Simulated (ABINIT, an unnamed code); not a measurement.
# HCl (Imm2): G0W0 on several meshes in ABINIT

How does the mesh move the gap of HCl (Imm2)?

Main program and level: ABINIT 10.8.3; LDA and many-body steps on it, plane waves.

## 1. Starting point

Symmetry: Imm2, No. 44, orthorhombic system. Conventional cell: a = 4.251 Å, b = 5.748 Å, c = 4.344 Å, α = 90.00°, β = 90.00°, γ = 90.00°. Nearest to H lie 1 Cl at 1.28 Å. Nearest to Cl lie 1 H at 1.28 Å. Farther neighbours and most contacts between anions are not listed.

The cell and positions are those that the Materials Project relaxed with its own functionals (PBE, PBE+U or r2SCAN), kept fixed.

## 2. Empty states on the mesh, 4×4×4 mesh, 170 bands

This step: ABINIT 10.8.3; DFT, LDA, plane waves, norm-conserving pseudopotentials.

The sums over transitions need many empty states on a uniform mesh; this step solves for them.

run.abi reads:

```
acell 3*1.0 Angstrom
rprim 
  -2.125369000000 2.874181000000 2.171904000000
  2.125369000000 -2.874181000000 2.171904000000
  2.125369000000 2.874181000000 -2.171904000000
ntypat 2
znucl 1 17
natom 2
typat 1 2
xred 
  0.686524000000 0.686524000000 0.000000000000
  0.981476000000 0.981476000000 0.000000000000
pp_dirpath "pseudos"
pseudos "H.upf, Cl.upf"
ecut 31
ngkpt 4 4 4
nshiftk 1
shiftk 0 0 0
kptopt 1
chksymbreak 0
irdden 1
istwfk *1
nband 170
prtvol 0
optdriver 6
gwr_task "HDIAGO"
paral_kgb 0
occopt 1
indata_prefix "in"
outdata_prefix "out"
tmpdata_prefix "tmp"
```

The run is started by

```bash
> OMP_NUM_THREADS=1 mpirun -n 4 abinit run.abi > log
```

Numbers of over 12 decimals in the logs are rounded to 6 here.

Output:

```text
.Version 10.8.3 of ABINIT. v10.8.2 released Aug 2026.

 Symmetries : space group Im m 2 (# 44); Bravais oI (body-center ortho.)
[... echo of the input left out ...]
== DATASET  1 ==================================================================
-   mpi_nproc: 4, omp_nthreads: 1 (-1 if OMP is not activated)

--- !DatasetInfo
iteration_state: {dtset: 1, }
dimensions: {natom: 2, nkpt: 18, mband: 170, nsppol: 1, nspinor: 1, nspden: 1, mpw: 2970, }
cutoff_energies: {ecut:  31.0, pawecutdg:  -1.0, }
[...]
Direct band gap semiconductor
 Fundamental gap:     4.804 (eV)
   VBM:    -4.116 (eV) at k: [ 0.0000E+00,  0.0000E+00,  0.0000E+00]
   CBM:     0.687 (eV) at k: [ 0.0000E+00,  0.0000E+00,  0.0000E+00]
 Direct gap:         4.804 (eV) at k: [ 0.0000E+00,  0.0000E+00,  0.0000E+00]

== END DATASET(S) ==============================================================
================================================================================

 -outvars: echo values of variables after computation  --------
           etotal      0.0000000000E+00
            nband         170
             nkpt          18
          spgroup          44
 [... the other variables as echoed above ...]

 Calculation completed.
```

Elapsed: 72 s, on 4 MPI ranks of Intel Xeon Platinum 8488C (Sapphire Rapids), shared host; peak memory 2.2 GiB; 4.8 min of CPU time.

This step gave:

| Quantity | Value |
| --- | --- |
| gap | 4.804 eV |
| k of the valence top | 0, 0, 0 |
| k of the conduction bottom | 0, 0, 0 |
| least direct gap | 4.804 eV |
| k points computed | 18 |
| lowest point of the top converged band, above the valence top | 115.3017 eV |

On this mesh the gap is 4.804 eV.

The density comes from a self-consistent run that is not shown.

## 3. Screening, 4×4×4 mesh, 68 bands, screening to 141.5 eV

The RPA dielectric matrix is built and inverted for each q.

This step: RPA screening on LDA, plane waves, norm-conserving pseudopotentials.

Edit run.abi of step 2 so:

```diff
@@ -20,10 +20,11 @@
 chksymbreak 0
-irdden 1
 istwfk *1
-nband 170
-prtvol 0
-optdriver 6
-gwr_task "HDIAGO"
-paral_kgb 0
 occopt 1
+irdwfk 1
+optdriver 3
+nband 68
+ecuteps 5.2
+inclvkb 2
+awtr 1
+symchi 1
 indata_prefix "in"
```

Output:

```text
.Version 10.8.3 of ABINIT. v10.8.2 released Aug 2026.

 Symmetries : space group Im m 2 (# 44); Bravais oI (body-center ortho.)
[... echo of the input left out ...]
== DATASET  1 ==================================================================
-   mpi_nproc: 4, omp_nthreads: 1 (-1 if OMP is not activated)

--- !DatasetInfo
iteration_state: {dtset: 1, }
dimensions: {natom: 2, nkpt: 18, mband: 68, nsppol: 1, nspinor: 1, nspden: 1, mpw: 2970, }
cutoff_energies: {ecut:  31.0, pawecutdg:  -1.0, }
electrons: {nelect:   8.00000000E+00, charge:   0.00000000E+00, occopt:   1.00000000E+00, tsmear:   1.00000000E-02, }

 SCREENING: Calculation of the susceptibility and dielectric matrices

 Based on a program developped by R.W. Godby, V. Olevano, G. Onida, and L. Reining.
 Incorporated in ABINIT by V. Olevano, G.-M. Rignanese, and M. Torrent.
.Using double precision arithmetic ; gwpc =  8

[... cell and pseudopotentials left out ...]
--------------------------------------------------------------------------------

 ==== K-mesh for the wavefunctions ====
 Number of points in the irreducible wedge :    18
[... list of points left out ...]
 Together with  4 symmetry operations and time-reversal symmetry
 yields    64 points in the full Brillouin Zone.

 ==== Q-mesh for the screening function ====
 Number of points in the irreducible wedge :    18
[... list of points left out ...]
 Together with  4 symmetry operations and time-reversal symmetry
 yields    64 points in the full Brillouin Zone.

 setmesh: FFT mesh size selected  =    24x   24x   24
          total number of points  =        13824

 vcoul_init : cutoff-mode = AUXILIARY_FUNCTION
 q-points for optical limit:   1
     1)      0.000010    0.000020    0.000030

- screening: taking advantage of time-reversal symmetry
- Maximum band index for partially occupied states nbvw = 4
- Remaining bands to be divided among processors   nbcw = 64
- Number of bands treated by each node ~16

 Number of electrons calculated from density =    8.0000; Expected =    8.0000
 average of density, n =  0.022338
 r_s =    2.2027
 omega_plasma =   14.4171 [eV]

 calculating chi0 at frequencies [eV] :
  1    0.000000E+00    0.000000E+00
  2    0.000000E+00    1.441709E+01

--------------------------------------------------------------------------------
  q-point number  1        q = ( 0.000000, 0.000000, 0.000000) [r.l.u.]
--------------------------------------------------------------------------------
[... chi0 elements left out ...]
 For q-point:  0.000010 0.000020 0.000030
  dielectric constant =   1.7845
  dielectric constant without local fields =   2.1166

  Average fulfillment of the sum rule on Im[epsilon] for q-point    1 :     70.81  [%]
[... wings left out ...]
  q-point number  2        q = ( 0.250000, 0.000000, 0.000000) [r.l.u.]
--------------------------------------------------------------------------------
[... chi0 elements left out ...]
  Average fulfillment of the sum rule on Im[epsilon] for q-point    2 :     80.65  [%]

 [... 16 further q-points ...]
```

Elapsed: 16 s, on 4 MPI ranks; peak memory 0.68 GiB; 64 s of CPU time.

Numbers from this step:

```yaml
eps_infinity_with_local_fields_on_this_mesh_along_the_program_s_q_direction: 1.784
the_same_without_local_fields: 2.117
plasma_frequency: 14.42 eV
plane_waves_in_the_screening_matrix: 189
```

Local fields lower ε∞ by 16 %. On a Γ-centred mesh this coarse the value itself is usually too large, while a short band sum pulls it down.

## 4. 4×4×4

The self-energy is evaluated for the states that the input lists, and the levels follow from it, in one-shot runs by the linearised quasiparticle equation.

This step: G0W0 on LDA, plane waves, norm-conserving pseudopotentials.

Edit run.abi of step 3 so:

```diff
@@ -23,8 +23,15 @@
 irdwfk 1
-optdriver 3
+optdriver 4
 nband 68
+gwcalctyp 0
+ecutsigx 31
+symsigma 1
+nkptgw 1
+kptgw 
+  0.0000000000 0.0000000000 0.0000000000
+bdgw 
+  3 6
 ecuteps 5.2
-inclvkb 2
-awtr 1
-symchi 1
+irdscr 1
+ppmodel 1
 indata_prefix "in"
```

Output:

```text
.Version 10.8.3 of ABINIT. v10.8.2 released Aug 2026.

 Symmetries : space group Im m 2 (# 44); Bravais oI (body-center ortho.)
[... echo of the input left out ...]
== DATASET  1 ==================================================================
-   mpi_nproc: 4, omp_nthreads: 1 (-1 if OMP is not activated)

--- !DatasetInfo
iteration_state: {dtset: 1, }
dimensions: {natom: 2, nkpt: 18, mband: 68, nsppol: 1, nspinor: 1, nspden: 1, mpw: 2970, }
cutoff_energies: {ecut:  31.0, pawecutdg:  -1.0, }
electrons: {nelect:   8.00000000E+00, charge:   0.00000000E+00, occopt:   1.00000000E+00, tsmear:   1.00000000E-02, }

 SIGMA: Calculation of the GW corrections

 Based on a program developped by R.W. Godby, V. Olevano, G. Onida, and L. Reining.
 Incorporated in ABINIT by V. Olevano, G.-M. Rignanese, and M. Torrent.
.Using double precision arithmetic ; gwpc =  8

[... cell and pseudopotentials left out ...]
--------------------------------------------------------------------------------

 ==== K-mesh for the wavefunctions ====
 Number of points in the irreducible wedge :    18
[... list of points left out ...]
 Together with  4 symmetry operations and time-reversal symmetry
 yields    64 points in the full Brillouin Zone.

 ==== Q-mesh for screening function ====
 Number of points in the irreducible wedge :    18
[... list of points left out ...]
 Together with  4 symmetry operations and time-reversal symmetry
 yields    64 points in the full Brillouin Zone.

 vcoul_init : cutoff-mode = AUXILIARY_FUNCTION
 q-points for optical limit:   1
     1)      0.000010    0.000020    0.000030
 setmesh: FFT mesh size selected  =    45x   45x   45
          total number of points  =        91125

 Number of electrons calculated from density =    8.0000; Expected =    8.0000
 average of density, n =  0.022338
 r_s =    2.2027
 omega_plasma =   14.4171 [eV]

 === KS Band Gaps ===
  >>>> For spin  1
   Minimum direct gap =   4.8039 [eV], located at k-point      :   0.0000  0.0000  0.0000
   Fundamental gap    =   4.8039 [eV], Top of valence bands at :   0.0000  0.0000  0.0000
                                       Bottom of conduction at :   0.0000  0.0000  0.0000
 SIGMA fundamental parameters:
 PLASMON POLE MODEL  1
 number of plane-waves for SigmaX                 2929
 number of plane-waves for SigmaC and W            189
 number of plane-waves for wavefunctions          2929
 number of bands                                    68
 number of independent spin polarizations            1
 number of spinorial components                      1
 number of k-points in IBZ                          18
 number of q-points in IBZ                          18
 number of symmetry operations                       4
 number of k-points in BZ                           64
 number of q-points in BZ                           64
 number of frequencies for dSigma/dE                 9
 frequency step for dSigma/dE [eV]                0.25
 number of omega for Sigma on real axis              0
 max omega for Sigma on real axis  [eV]           0.00
 zcut for avoiding poles [eV]                     0.10

 EPSILON^-1 parameters (SCR file):
 dimension of the eps^-1 matrix on file            189
 dimension of the eps^-1 matrix used               189
 number of plane-waves for wavefunctions          2929
 number of bands                                    68
 number of q-points in IBZ                          18
 number of frequencies                               2
 number of real frequencies                          1
 number of imag frequencies                          1

 matrix elements of self-energy operator (all in [eV])

 Perturbative Calculation

--- !SelfEnergy_ee
iteration_state: {dtset: 1, }
kpoint     : [   0.000,    0.000,    0.000, ]
spin       : 1
KS_gap     :    4.804
QP_gap     :    9.116
Delta_QP_KS:    4.312
data: !SigmaeeData |
     Band     E0 <VxcDFT>   SigX SigC(E0)      Z dSigC/dE  Sig(E)    E-E0       E
        3  -4.126 -14.190 -19.043   1.698   0.823  -0.216 -16.785  -2.595  -6.721
        4  -4.116 -14.184 -19.052   1.695   0.823  -0.216 -16.794  -2.610  -6.727
        5   0.687  -7.481  -3.244  -2.297   0.878  -0.139  -5.778   1.702   2.390
        6   4.450  -9.304  -4.337  -2.402   0.864  -0.157  -7.087   2.217   6.667

== END DATASET(S) ==============================================================
================================================================================

 -outvars: echo values of variables after computation  --------
           etotal      0.0000000000E+00
            nband          68
             nkpt          18
          spgroup          44
 [... the other variables as echoed above ...]

 Calculation completed.
```

It took 3.9 s on 4 MPI ranks; peak memory 0.67 GiB.

Numbers from this step:

```yaml
g0w0_gap_on_the_points_computed: 9.111 eV
starting_gap_on_the_mesh: 4.804 eV
k_of_the_valence_top: 0, 0, 0
k_of_the_conduction_bottom: 0, 0, 0
z_at_the_valence_top: 0.823
z_at_the_conduction_bottom: 0.878
least_direct_g0w0_gap_on_the_computed_points: 9.111 eV
```

The gap on the mesh goes from 4.80 eV to 9.11 eV, a correction of +4.31 eV.

## 5. Empty states on the mesh, 6×6×6 mesh, 74 bands

This step: DFT, LDA, plane waves, norm-conserving pseudopotentials.

Edit run.abi of step 4 so:

```diff
@@ -15,3 +15,3 @@
 ecut 31
-ngkpt 4 4 4
+ngkpt 6 6 6
 nshiftk 1
@@ -20,18 +20,10 @@
 chksymbreak 0
+iscf -2
+irdden 1
 istwfk *1
-occopt 1
-irdwfk 1
-optdriver 4
-nband 68
-gwcalctyp 0
-ecutsigx 31
-symsigma 1
-nkptgw 1
-kptgw 
-  0.0000000000 0.0000000000 0.0000000000
-bdgw 
-  3 6
-ecuteps 5.2
-irdscr 1
-ppmodel 1
+nband 74
+nbdbuf 6
+tolwfr 1e-09
+nstep 60
+prtvol 0
 indata_prefix "in"
```

Output:

```text
.Version 10.8.3 of ABINIT. v10.8.2 released Aug 2026.

 Symmetries : space group Im m 2 (# 44); Bravais oI (body-center ortho.)
[... echo of the input left out ...]
== DATASET  1 ==================================================================
-   mpi_nproc: 4, omp_nthreads: 1 (-1 if OMP is not activated)

--- !DatasetInfo
iteration_state: {dtset: 1, }
dimensions: {natom: 2, nkpt: 46, mband: 74, nsppol: 1, nspinor: 1, nspden: 1, mpw: 2974, }
cutoff_energies: {ecut:  31.0, pawecutdg:  -1.0, }
[...]
1.78133    1.78490    1.79165    1.91056    1.93148    2.05010    2.08555    2.11167
   2.12478    2.15035    2.24969    2.29265    2.39236    2.40865    2.45404    2.49024
   2.49932    2.52386
 prteigrs : prtvol=0 or 1, do not print more k-points.

== END DATASET(S) ==============================================================
================================================================================

 -outvars: echo values of variables after computation  --------
            nband          74
             nkpt          46
          spgroup          44
 [... the other variables as echoed above ...]

 Calculation completed.
```

Wall time 49 s (4 MPI ranks); peak memory 0.44 GiB.

This step gave:

```yaml
gap: 4.804 eV
k_of_the_valence_top: 0, 0, 0
k_of_the_conduction_bottom: 0, 0, 0
least_direct_gap: 4.804 eV
k_points_computed: 46
lowest_point_of_the_top_converged_band_above_the_valence_top: 64.1884 eV
```

On this mesh the gap is 4.804 eV.

[end of part 1 of 2]

[Paths, hosts, dates, memory and timing lines, banners, echoed tables and standing remarks are left out of the program output.]

[Logs are printed without paths, hosts, clocks, repeated set-up lines and the standing remarks that a program may print on its own settings, such as how far it seeks lower states.]

[Runs of the session that timed out or met a known fault of the program may be left out.]

[Hosts, paths, dates, database ids (printed as entryN), source tags and the programs' standing remarks are cut or masked in the printed files.]

[G0W0 gaps are taken among the corrected bands and points alone; a level outside them can change the order at an edge.]

[Where the unnamed code stands beside ABINIT at settings called matched, ABINIT's density can come from a denser mesh and the files from another edition; pairs whose starting gaps differed by over 0.03 eV were left out, so agreement reads better than it is.]
